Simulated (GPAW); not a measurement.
# Core-hole calculation of the B K edge in BN (Qingsongite, F-43m), part 3 of 3

Aim: the dependence of the B K near-edge features of BN (Qingsongite, F-43m) on volume.

GPAW 26.7.0; X-ray absorption from dipole matrix elements to empty bands, plane-wave PAW LDA.

So far. Step 4 (Spectrum with FCH, B atom 2): The hole costs E(hole) − E(ground) = 181.21 eV, and the lowest empty level of the hole cell on the spectrum's mesh lies at 13.93 eV, which puts the zero at 195.14 eV. One term is added: -5.56 eV, since the hole is spin-paired here and a spin-polarised one costs that much less in the free atom (computed apart). The photon energy is then 189.58 eV.

### Step 8. Spectrum with FCH, B atom 2

Shorter bonds are expected to push antibonding states and scattering resonances up, and longer ones down; the cell is scaled to test that.

Changed against the first core-hole run: volume scale from 1 to 0.97.

xas.py

```python
import numpy as np
from ase import Atoms
from ase.parallel import parprint, paropen
from gpaw import GPAW, PW, FermiDirac, Mixer, MixerDif, setup_paths
from gpaw.test import gen
setup_paths.insert(0, '.')
gen('B', name='fch1s', xcname='LDA', corehole=(1, 0, 1), write_xml=True)
from gpaw.mpi import world
world.barrier()

atoms = Atoms('N8B8',
    cell=[[0, 3.57848235, 3.57848235],
     [3.57848235, 0, 3.57848235],
     [3.57848235, 3.57848235, 0]],
    scaled_positions=[[0.375, 0.375, 0.375],
     [0.375, 0.375, 0.875],
     [0.375, 0.875, 0.375],
     [0.875, 0.375, 0.375],
     [0.375, 0.875, 0.875],
     [0.875, 0.375, 0.875],
     [0.875, 0.875, 0.375],
     [0.875, 0.875, 0.875],
     [0, 0, 0],
     [0, 0, 0.5],
     [0, 0.5, 0],
     [0.5, 0, 0],
     [0, 0.5, 0.5],
     [0.5, 0, 0.5],
     [0.5, 0.5, 0],
     [0.5, 0.5, 0.5]],
    pbc=True)
atoms.calc = calc = GPAW(legacy_gpaw=True, mode=PW(500, force_complex_dtype=True), xc='LDA', setups={8: 'fch1s'},
    kpts={'size': (4, 4, 4), 'gamma': True}, occupations=FermiDirac(0.02),
    charge=0, mixer=Mixer(0.1, 5, 50), maxiter=150,
    convergence={'density': 0.0001, 'eigenstates': 1e-6}, txt='scf.txt')
energy = atoms.get_potential_energy() + calc.get_reference_energy()
ef = calc.get_fermi_level()
out = dict(energy=energy, fermi=ef, forces=atoms.get_forces().tolist())
parprint(f'all-electron energy {energy:.4f} eV, Fermi level {ef:.4f} eV')
ev = np.array([[calc.get_eigenvalues(k, s) for k in range(len(calc.get_ibz_k_points()))] for s in range(calc.get_number_of_spins())])
out['homo'], out['lumo'], out['counts'] = ev[ev < ef].max(), ev[ev > ef].min(), sorted(set((ev < ef).sum((0, 2)).tolist()))
out['filled'] = (ev[:, 0] < ef).sum(1).tolist()

from ase.units import Ha
from gpaw.xas import dipole_matrix_elements
nb = int(calc.get_number_of_electrons() / 2) + 58
top, nb = nb, nb + 8 + nb // 12
nscf = calc.fixed_density(kpts={'size': (6, 6, 6), 'gamma': True}, nbands=nb,
    convergence={'bands': top, 'eigenstates': 5e-3}, maxiter=60, txt='nscf.txt')
cell = atoms.cell.array
ops = [cell.T @ U.T @ np.linalg.inv(cell.T) for U in nscf.wfs.kd.symmetry.op_scc]
filled = [32]  # bands filled in the ground state, by spin
E = np.arange(-6, 34, 0.1)
fwhm = np.interp(E, [4, 25], [0.9, 3.5])
Y, X, zero, highest = 0, 0, 1e9, 1e9
for spin in range(nscf.get_number_of_spins()):
    wfs = nscf.wfs
    mine = wfs.bd.get_slice()  # this rank's bands
    A = dipole_matrix_elements(wfs.setups[8])
    eps = np.zeros((wfs.kd.nibzkpts, nb))
    d = np.zeros((3, A.shape[1], wfs.kd.nibzkpts, nb), complex)
    for kpt in wfs.kpt_u:
        if kpt.s == spin and 8 in kpt.P_ani:
            eps[kpt.k, mine] = kpt.eps_n * Ha
            d[:, :, kpt.k, mine] = (kpt.weight * wfs.nspins / 2) ** 0.5 * np.inner(A, kpt.P_ani[8])
    world.sum(eps)
    world.sum(d)
    T = np.einsum('amkn,bmkn->abkn', d, d.conj()).real
    T = sum(np.einsum('ai,ijkn,bj->abkn', R, T, R) for R in ops) / len(ops)
    empty = np.ones_like(eps, bool) & (np.arange(nb) >= filled[spin])
    zero, highest = min(zero, eps[empty].min()), min(highest, eps[:, top - 1].min())
    lines = [(eps, T, empty)] if spin == 0 else lines + [(eps, T, empty)]
for eps, T, empty in lines:
    f = np.einsum('aakn->akn', T).reshape(3, -1)
    x = eps.ravel() - zero
    w = np.interp(x, E, fwhm) / 2.35482
    g = np.exp(-0.5 * ((E[:, None] - x) / w) ** 2) / (w * (2 * np.pi) ** 0.5)
    Y = Y + (f * empty.ravel()) @ g.T
    X = X + (f * ~empty.ravel()) @ g.T
out.update(E=E.round(2).tolist(), xas=Y.tolist(), xes=X.tolist(), zero=zero, valid=highest - zero, nk=len(eps), nb=nb)
for i in range(0, len(E), 10):
    parprint(f'{E[i]:7.2f}', *(f'{v:10.3e}' for v in Y[:, i]))
import json
with paropen('out.json', 'w') as f:
    json.dump(out, f)
```

On the command line:

```bash
OMP_NUM_THREADS=1 mpirun -n 4 gpaw python xas.py
```

Numbers of over 12 decimals in the logs are rounded to 6 here.

What it wrote:

```text
Input parameters:
  convergence: {density: 0.0001,
                eigenstates: 1e-06}
  kpts: {gamma: True,
         size: (4, 4, 4)}
  maxiter: 150
  mixer: {backend: pulay,
          beta: 0.1,
          method: separate,
          nmaxold: 5,
          weight: 50}
  mode: {ecut: 500.0,
         force_complex_dtype: True,
         name: pw}
  occupations: {fixmagmom: False,
                name: fermi-dirac,
[...]
*p    :     0.346334
*d    :     0.000000
--------------------------------

Diagonalizing with gridspacing h=0.050

state   all-electron     PAW
-------------------------------
2s:      -0.864526    -0.865247
2p:      -0.653666    -0.654690
*d:                   -0.075592
*f:                   -0.015154
-------------------------------
all-electron energy -17037.9410 eV, Fermi level 11.2297 eV
[...]
32.00  6.934e-05  6.934e-05  6.934e-05
  33.00  5.617e-05  5.617e-05  5.617e-05
[key lines of the parts left out:]
Converged after 15 iterations.
Dipole moment: (14.439178, 14.439178, 14.439178) |e|*Ang
Free energy:   -174.885100
Fermi level: 11.22966
```

The job ended after 30 s (4 MPI ranks of Arm Neoverse V1, shared host; peak memory 0.28 GiB; 2 min of CPU time).

| E (eV) | first run | this run |
| --- | --- | --- |
| -2.0 | 0.00 | 0.00 |
| -1.0 | 0.00 | 0.00 |
| 0.0 | 0.15 | 0.13 |
| 1.0 | 1.67 | 1.39 |
| 2.0 | 2.35 | 2.51 |
| 3.0 | 2.60 | 2.35 |
| 4.0 | 3.47 | 3.73 |
| 5.0 | 1.49 | 1.63 |
| 6.0 | 1.18 | 1.26 |
| 7.0 | 0.76 | 0.87 |
| 8.0 | 0.61 | 0.65 |
| 9.0 | 0.65 | 0.62 |
| 10.0 | 0.76 | 0.78 |
| 11.0 | 0.55 | 0.66 |
| 12.0 | 0.35 | 0.42 |
| 13.0 | 0.25 | 0.31 |
| 14.0 | 0.24 | 0.25 |
| 15.0 | 0.32 | 0.31 |
| 16.0 | 0.33 | 0.34 |
| 17.0 | 0.32 | 0.31 |
| 18.0 | 0.45 | 0.37 |
| 19.0 | 0.81 | 0.63 |
| 20.0 | 1.20 | 1.05 |
| 21.0 | 1.20 | 1.27 |

Against the first run the r.m.s. difference is 10 %. The highest intensity below 16 eV goes from 3.7 eV (3.76) to 3.9 eV (3.81).

The photon energy of the zero moves by -0.04 eV.

### Step 9. Supercell without a hole, the energy reference

The cell changes for the next run, so it gets a reference energy of its own.

The cell differs from the one that the last finished run ended in (a 5.061 → 5.163 Å, b 5.061 → 5.163 Å, c 5.061 → 5.163 Å).

scf.py

```python
import numpy as np
from ase import Atoms
from ase.parallel import parprint, paropen
from gpaw import GPAW, PW, FermiDirac, Mixer, MixerDif, setup_paths
from gpaw.test import gen
setup_paths.insert(0, '.')
gen('B', name='nch1s', xcname='LDA', corehole=(1, 0, 0), write_xml=True)
from gpaw.mpi import world
world.barrier()

atoms = Atoms('N8B8',
    cell=[[0, 3.65079441, 3.65079441],
     [3.65079441, 0, 3.65079441],
     [3.65079441, 3.65079441, 0]],
    scaled_positions=[[0.375, 0.375, 0.375],
     [0.375, 0.375, 0.875],
     [0.375, 0.875, 0.375],
     [0.875, 0.375, 0.375],
     [0.375, 0.875, 0.875],
     [0.875, 0.375, 0.875],
     [0.875, 0.875, 0.375],
     [0.875, 0.875, 0.875],
     [0, 0, 0],
     [0, 0, 0.5],
     [0, 0.5, 0],
     [0.5, 0, 0],
     [0, 0.5, 0.5],
     [0.5, 0, 0.5],
     [0.5, 0.5, 0],
     [0.5, 0.5, 0.5]],
    pbc=True)
atoms.calc = calc = GPAW(legacy_gpaw=True, mode=PW(500, force_complex_dtype=True), xc='LDA', setups={8: 'nch1s'},
    kpts={'size': (4, 4, 4), 'gamma': True}, occupations=FermiDirac(0.02),
    charge=0, mixer=Mixer(0.1, 5, 50), maxiter=150,
    convergence={'density': 0.0001, 'eigenstates': 1e-6}, txt='scf.txt')
energy = atoms.get_potential_energy() + calc.get_reference_energy()
ef = calc.get_fermi_level()
out = dict(energy=energy, fermi=ef, forces=atoms.get_forces().tolist())
parprint(f'all-electron energy {energy:.4f} eV, Fermi level {ef:.4f} eV')
ev = np.array([[calc.get_eigenvalues(k, s) for k in range(len(calc.get_ibz_k_points()))] for s in range(calc.get_number_of_spins())])
out['homo'], out['lumo'], out['counts'] = ev[ev < ef].max(), ev[ev > ef].min(), sorted(set((ev < ef).sum((0, 2)).tolist()))
out['filled'] = (ev[:, 0] < ef).sum(1).tolist()
import json
with paropen('out.json', 'w') as f:
    json.dump(out, f)
```

On the command line:

```bash
OMP_NUM_THREADS=1 mpirun -n 4 gpaw python scf.py
```

What it wrote:

```text
Input parameters:
  convergence: {density: 0.0001,
                eigenstates: 1e-06}
  kpts: {gamma: True,
         size: (4, 4, 4)}
  maxiter: 150
  mixer: {backend: pulay,
          beta: 0.1,
          method: separate,
          nmaxold: 5,
          weight: 50}
  mode: {ecut: 500.0,
         force_complex_dtype: True,
         name: pw}
  occupations: {fixmagmom: False,
                name: fermi-dirac,
[...]
2s(2) :    -0.344821     1.005361
*s    :     0.655179
2p(1) :    -0.136481     0.982498
*p    :     0.863519
*d    :     0.000000
--------------------------------

Diagonalizing with gridspacing h=0.050

state   all-electron     PAW
-------------------------------
2s:      -0.344821    -0.345234
2p:      -0.136481    -0.136840
*d:                    0.041809
*f:                    0.072211
-------------------------------
all-electron energy -17218.2533 eV, Fermi level 10.5076 eV
[key lines of the parts left out:]
Converged after 13 iterations.
Dipole moment: (13.704344, 13.704344, 13.704344) |e|*Ang
Free energy:   -150.343499
Fermi level: 10.50759
```

Elapsed: 11 s, on 4 MPI ranks; peak memory 0.25 GiB; 45 s of CPU time.

Reference energy: -17218.253 eV with the cores included.

### Step 10. Spectrum with FCH, B atom 2

Shorter bonds are expected to push antibonding states and scattering resonances up, and longer ones down; the cell is scaled to test that.

Changed against the first core-hole run: volume scale from 1 to 1.03.

Changes to xas.py since step 8:

```diff
@@ -11,5 +11,5 @@
 atoms = Atoms('N8B8',
-    cell=[[0, 3.57848235, 3.57848235],
-     [3.57848235, 0, 3.57848235],
-     [3.57848235, 3.57848235, 0]],
+    cell=[[0, 3.65079441, 3.65079441],
+     [3.65079441, 0, 3.65079441],
+     [3.65079441, 3.65079441, 0]],
     scaled_positions=[[0.375, 0.375, 0.375],
@@ -45,3 +45,3 @@
 from gpaw.xas import dipole_matrix_elements
-nb = int(calc.get_number_of_electrons() / 2) + 58
+nb = int(calc.get_number_of_electrons() / 2) + 61
 top, nb = nb, nb + 8 + nb // 12
```

On the command line:

```bash
OMP_NUM_THREADS=1 mpirun -n 4 gpaw python xas.py
```

What it wrote:

```text
Input parameters:
  convergence: {density: 0.0001,
                eigenstates: 1e-06}
  kpts: {gamma: True,
         size: (4, 4, 4)}
  maxiter: 150
  mixer: {backend: pulay,
          beta: 0.1,
          method: separate,
          nmaxold: 5,
          weight: 50}
  mode: {ecut: 500.0,
         force_complex_dtype: True,
         name: pw}
  occupations: {fixmagmom: False,
                name: fermi-dirac,
[...]
*p    :     0.346334
*d    :     0.000000
--------------------------------

Diagonalizing with gridspacing h=0.050

state   all-electron     PAW
-------------------------------
2s:      -0.864526    -0.865247
2p:      -0.653666    -0.654690
*d:                   -0.075592
*f:                   -0.015154
-------------------------------
all-electron energy -17036.5111 eV, Fermi level 10.2498 eV
[...]
32.00  6.181e-05  6.181e-05  6.181e-05
  33.00  6.976e-05  6.976e-05  6.976e-05
[key lines of the parts left out:]
Converged after 14 iterations.
Dipole moment: (14.274075, 14.274075, 14.274075) |e|*Ang
Free energy:   -173.455190
Fermi level: 10.24981
```

Elapsed: 33 s, on 4 MPI ranks; peak memory 0.28 GiB.

| E (eV) | first run | this run |
| --- | --- | --- |
| -2.0 | 0.00 | 0.00 |
| -1.0 | 0.00 | 0.00 |
| 0.0 | 0.15 | 0.18 |
| 1.0 | 1.67 | 1.98 |
| 2.0 | 2.35 | 2.19 |
| 3.0 | 2.60 | 2.85 |
| 4.0 | 3.47 | 3.15 |
| 5.0 | 1.49 | 1.40 |
| 6.0 | 1.18 | 1.09 |
| 7.0 | 0.76 | 0.66 |
| 8.0 | 0.61 | 0.59 |
| 9.0 | 0.65 | 0.70 |
| 10.0 | 0.76 | 0.71 |
| 11.0 | 0.55 | 0.46 |
| 12.0 | 0.35 | 0.30 |
| 13.0 | 0.25 | 0.21 |
| 14.0 | 0.24 | 0.25 |
| 15.0 | 0.32 | 0.32 |
| 16.0 | 0.33 | 0.31 |
| 17.0 | 0.32 | 0.35 |
| 18.0 | 0.45 | 0.57 |
| 19.0 | 0.81 | 0.99 |
| 20.0 | 1.20 | 1.24 |
| 21.0 | 1.20 | 1.01 |

Against the first run the r.m.s. difference is 9 %. The highest intensity below 16 eV goes from 3.7 eV (3.76) to 3.6 eV (3.71).

The photon energy of the zero moves by +0.05 eV.

### Step 11. Reference energy of the supercell

The cell changes for the next run, so it gets a reference energy of its own.

The cell differs from the one that the last finished run ended in (a 5.163 → 5.213 Å, b 5.163 → 5.213 Å, c 5.163 → 5.213 Å).

Changes to scf.py since step 9:

```diff
@@ -11,5 +11,5 @@
 atoms = Atoms('N8B8',
-    cell=[[0, 3.65079441, 3.65079441],
-     [3.65079441, 0, 3.65079441],
-     [3.65079441, 3.65079441, 0]],
+    cell=[[0, 3.68590035, 3.68590035],
+     [3.68590035, 0, 3.68590035],
+     [3.68590035, 3.68590035, 0]],
     scaled_positions=[[0.375, 0.375, 0.375],
```

On the command line:

```bash
OMP_NUM_THREADS=1 mpirun -n 4 gpaw python scf.py
```

What it wrote:

```text
Input parameters:
  convergence: {density: 0.0001,
                eigenstates: 1e-06}
  kpts: {gamma: True,
         size: (4, 4, 4)}
  maxiter: 150
  mixer: {backend: pulay,
          beta: 0.1,
          method: separate,
          nmaxold: 5,
          weight: 50}
  mode: {ecut: 500.0,
         force_complex_dtype: True,
         name: pw}
  occupations: {fixmagmom: False,
                name: fermi-dirac,
[...]
2s(2) :    -0.344821     1.005361
*s    :     0.655179
2p(1) :    -0.136481     0.982498
*p    :     0.863519
*d    :     0.000000
--------------------------------

Diagonalizing with gridspacing h=0.050

state   all-electron     PAW
-------------------------------
2s:      -0.344821    -0.345234
2p:      -0.136481    -0.136840
*d:                    0.041809
*f:                    0.072211
-------------------------------
all-electron energy -17217.7334 eV, Fermi level 10.1114 eV
[key lines of the parts left out:]
Converged after 13 iterations.
Dipole moment: (13.606046, 13.606046, 13.606046) |e|*Ang
Free energy:   -149.823588
Fermi level: 10.11138
```

Run time: 11 s. Hardware: 4 MPI ranks; peak memory 0.25 GiB; 45 s of CPU time.

Reference energy: -17217.733 eV with the cores included.

### Step 12. Spectrum with FCH, B atom 2

Shorter bonds are expected to push antibonding states and scattering resonances up, and longer ones down; the cell is scaled to test that.

Changed against the first core-hole run: volume scale from 1 to 1.06.

Changes to xas.py since step 10:

```diff
@@ -11,5 +11,5 @@
 atoms = Atoms('N8B8',
-    cell=[[0, 3.65079441, 3.65079441],
-     [3.65079441, 0, 3.65079441],
-     [3.65079441, 3.65079441, 0]],
+    cell=[[0, 3.68590035, 3.68590035],
+     [3.68590035, 0, 3.68590035],
+     [3.68590035, 3.68590035, 0]],
     scaled_positions=[[0.375, 0.375, 0.375],
@@ -45,3 +45,3 @@
 from gpaw.xas import dipole_matrix_elements
-nb = int(calc.get_number_of_electrons() / 2) + 61
+nb = int(calc.get_number_of_electrons() / 2) + 63
 top, nb = nb, nb + 8 + nb // 12
```

On the command line:

```bash
OMP_NUM_THREADS=1 mpirun -n 4 gpaw python xas.py
```

What it wrote:

```text
Input parameters:
  convergence: {density: 0.0001,
                eigenstates: 1e-06}
  kpts: {gamma: True,
         size: (4, 4, 4)}
  maxiter: 150
  mixer: {backend: pulay,
          beta: 0.1,
          method: separate,
          nmaxold: 5,
          weight: 50}
  mode: {ecut: 500.0,
         force_complex_dtype: True,
         name: pw}
  occupations: {fixmagmom: False,
                name: fermi-dirac,
[...]
*p    :     0.346334
*d    :     0.000000
--------------------------------

Diagonalizing with gridspacing h=0.050

state   all-electron     PAW
-------------------------------
2s:      -0.864526    -0.865247
2p:      -0.653666    -0.654690
*d:                   -0.075592
*f:                   -0.015154
-------------------------------
all-electron energy -17035.4848 eV, Fermi level 9.8163 eV
[...]
32.00  7.000e-05  7.000e-05  7.000e-05
  33.00  8.888e-05  8.888e-05  8.888e-05
[key lines of the parts left out:]
Converged after 15 iterations.
Dipole moment: (14.190191, 14.190191, 14.190191) |e|*Ang
Free energy:   -172.428865
Fermi level: 9.81628
```

The job ended after 34 s (4 MPI ranks; peak memory 0.28 GiB).

| E (eV) | first run | this run |
| --- | --- | --- |
| -2.0 | 0.00 | 0.00 |
| -1.0 | 0.00 | 0.00 |
| 0.0 | 0.15 | 0.21 |
| 1.0 | 1.67 | 2.29 |
| 2.0 | 2.35 | 2.08 |
| 3.0 | 2.60 | 3.08 |
| 4.0 | 3.47 | 2.82 |
| 5.0 | 1.49 | 1.32 |
| 6.0 | 1.18 | 0.97 |
| 7.0 | 0.76 | 0.60 |
| 8.0 | 0.61 | 0.59 |
| 9.0 | 0.65 | 0.72 |
| 10.0 | 0.76 | 0.63 |
| 11.0 | 0.55 | 0.38 |
| 12.0 | 0.35 | 0.25 |
| 13.0 | 0.25 | 0.18 |
| 14.0 | 0.24 | 0.26 |
| 15.0 | 0.32 | 0.32 |
| 16.0 | 0.33 | 0.31 |
| 17.0 | 0.32 | 0.40 |
| 18.0 | 0.45 | 0.72 |
| 19.0 | 0.81 | 1.14 |
| 20.0 | 1.20 | 1.17 |
| 21.0 | 1.20 | 0.77 |

The scaled spectrum changes by 18 % r.m.s. A shift of -0.2 eV leaves 9 %. The highest intensity below 16 eV goes from 3.7 eV (3.76) to 3.5 eV (3.65).

The photon energy of the zero moves by +0.09 eV.

### Step 13. The volumes side by side

| volume | nearest distance (Å) | shift of the zero (eV) | maximum 1 (eV above own zero) | maximum 2 (eV above own zero) | maximum 3 (eV above own zero) |
| --- | --- | --- | --- | --- | --- |
| 0.94 | 1.533 | -0.09 | 1.8 | 4.0 | 10.5 |
| 0.97 | 1.550 | -0.04 | 1.7 | 3.9 | 10.2 |
| 1 | 1.565 | +0.00 | 1.6 | 3.7 | 9.9 |
| 1.03 | 1.581 | +0.05 | 1.5 | 3.6 | 9.5 |
| 1.06 | 1.596 | +0.09 | 1.4 | 3.5 | 9.2 |

The curves, each shifted by its zero's change so that they share one photon-energy axis, counted from the zero at V × 1:

| E (eV) | V × 0.94 | V × 0.97 | V × 1 | V × 1.03 | V × 1.06 |
| --- | --- | --- | --- | --- | --- |
| -2.0 | 0.00 | 0.00 | 0.00 | 0.00 | 0.00 |
| -1.0 | 0.00 | 0.00 | 0.00 | 0.00 | 0.00 |
| 0.0 | 0.15 | 0.15 | 0.15 | 0.15 | 0.16 |
| 1.0 | 1.32 | 1.50 | 1.67 | 1.85 | 2.04 |
| 2.0 | 2.49 | 2.43 | 2.35 | 2.27 | 2.20 |
| 3.0 | 2.25 | 2.42 | 2.60 | 2.76 | 2.92 |
| 4.0 | 3.79 | 3.66 | 3.47 | 3.25 | 3.02 |
| 5.0 | 1.71 | 1.59 | 1.49 | 1.42 | 1.35 |
| 6.0 | 1.32 | 1.25 | 1.18 | 1.10 | 1.00 |
| 7.0 | 0.95 | 0.85 | 0.76 | 0.67 | 0.61 |
| 8.0 | 0.69 | 0.65 | 0.61 | 0.59 | 0.59 |
| 9.0 | 0.62 | 0.63 | 0.65 | 0.69 | 0.71 |
| 10.0 | 0.76 | 0.78 | 0.76 | 0.72 | 0.65 |
| 11.0 | 0.73 | 0.64 | 0.55 | 0.47 | 0.39 |
| 12.0 | 0.49 | 0.42 | 0.35 | 0.31 | 0.26 |
| 13.0 | 0.35 | 0.30 | 0.25 | 0.21 | 0.18 |
| 14.0 | 0.29 | 0.25 | 0.24 | 0.24 | 0.26 |
| 15.0 | 0.31 | 0.32 | 0.32 | 0.32 | 0.32 |
| 16.0 | 0.35 | 0.34 | 0.33 | 0.31 | 0.31 |
| 17.0 | 0.32 | 0.31 | 0.32 | 0.34 | 0.39 |
| 18.0 | 0.33 | 0.38 | 0.45 | 0.56 | 0.69 |
| 19.0 | 0.51 | 0.65 | 0.81 | 0.97 | 1.11 |
| 20.0 | 0.88 | 1.07 | 1.20 | 1.24 | 1.19 |
| 21.0 | 1.23 | 1.27 | 1.20 | 1.03 | 0.81 |

### Step 14. Results

```json
{"absorber and edge": "B K, atom 2 of the ground-state input (counted from 1)", "surroundings": "4 N at 1.57 Å (tetrahedral, site symmetry -43m)", "highest intensity below 16 eV": "3.7 eV above the zero, height 3.76", "photon energy of the zero, with the added terms": "189.6 eV (raw 195.1 eV; LDA puts this hole about 2 eV below PBE, itself good to a few eV)"}
```

From V × 0.94 to V × 1.06 the nearest distance grows by 0.063 Å and the zero moves by +0.18 eV. Above their own zero, the maxima move from 1.8 to 1.4 eV, from 4.0 to 3.5 eV and from 10.5 to 9.2 eV. The one highest in energy moves most, in the direction that the rule ΔE·R² ≈ constant for scattering resonances gives. The B K edge of atom 2, with 4 N at 1.57 Å (tetrahedral, site symmetry -43m), has its highest intensity of the first 16 eV at 3.7 eV above the zero, near 193 eV in photon energy (LDA puts this hole about 2 eV below PBE, itself good to a few eV), 3.8 times the mean level of the first 20 eV (Gaussian full width 0.9 eV up to 4 eV, rising linearly to 3.5 eV at 25 eV). The holes are only 5.1 Å apart, so the shape is probably not converged with cell size; no larger cell was run here. The mesh is coarse (0.25 Å⁻¹ between points), so small maxima may be mesh ripples. Lifetime broadening is put in by hand, and intensities beyond about 20 eV depend on it and on the partial waves. The structure is a published determination, not relaxed.

[Banner, clock and machine lines of the logs are left out without a mark of their own.]

[Logs are printed without paths, hosts, clocks, repeated set-up lines and the standing remarks that a program may print on its own settings, such as how far it seeks lower states.]

[Hosts, paths, dates, database ids (printed as entryN), source tags and the programs' standing remarks are cut or masked in the printed files.]

[Lists of maxima count a maximum above −3 eV only where it reaches 4 % of the highest in the window and stands out from its surroundings by 2 % of it (1.5 % where it reaches 55 %); shoulders and weaker maxima are passed over, and of the rest the first, up to two pre-edge ones and the few strongest are named.]
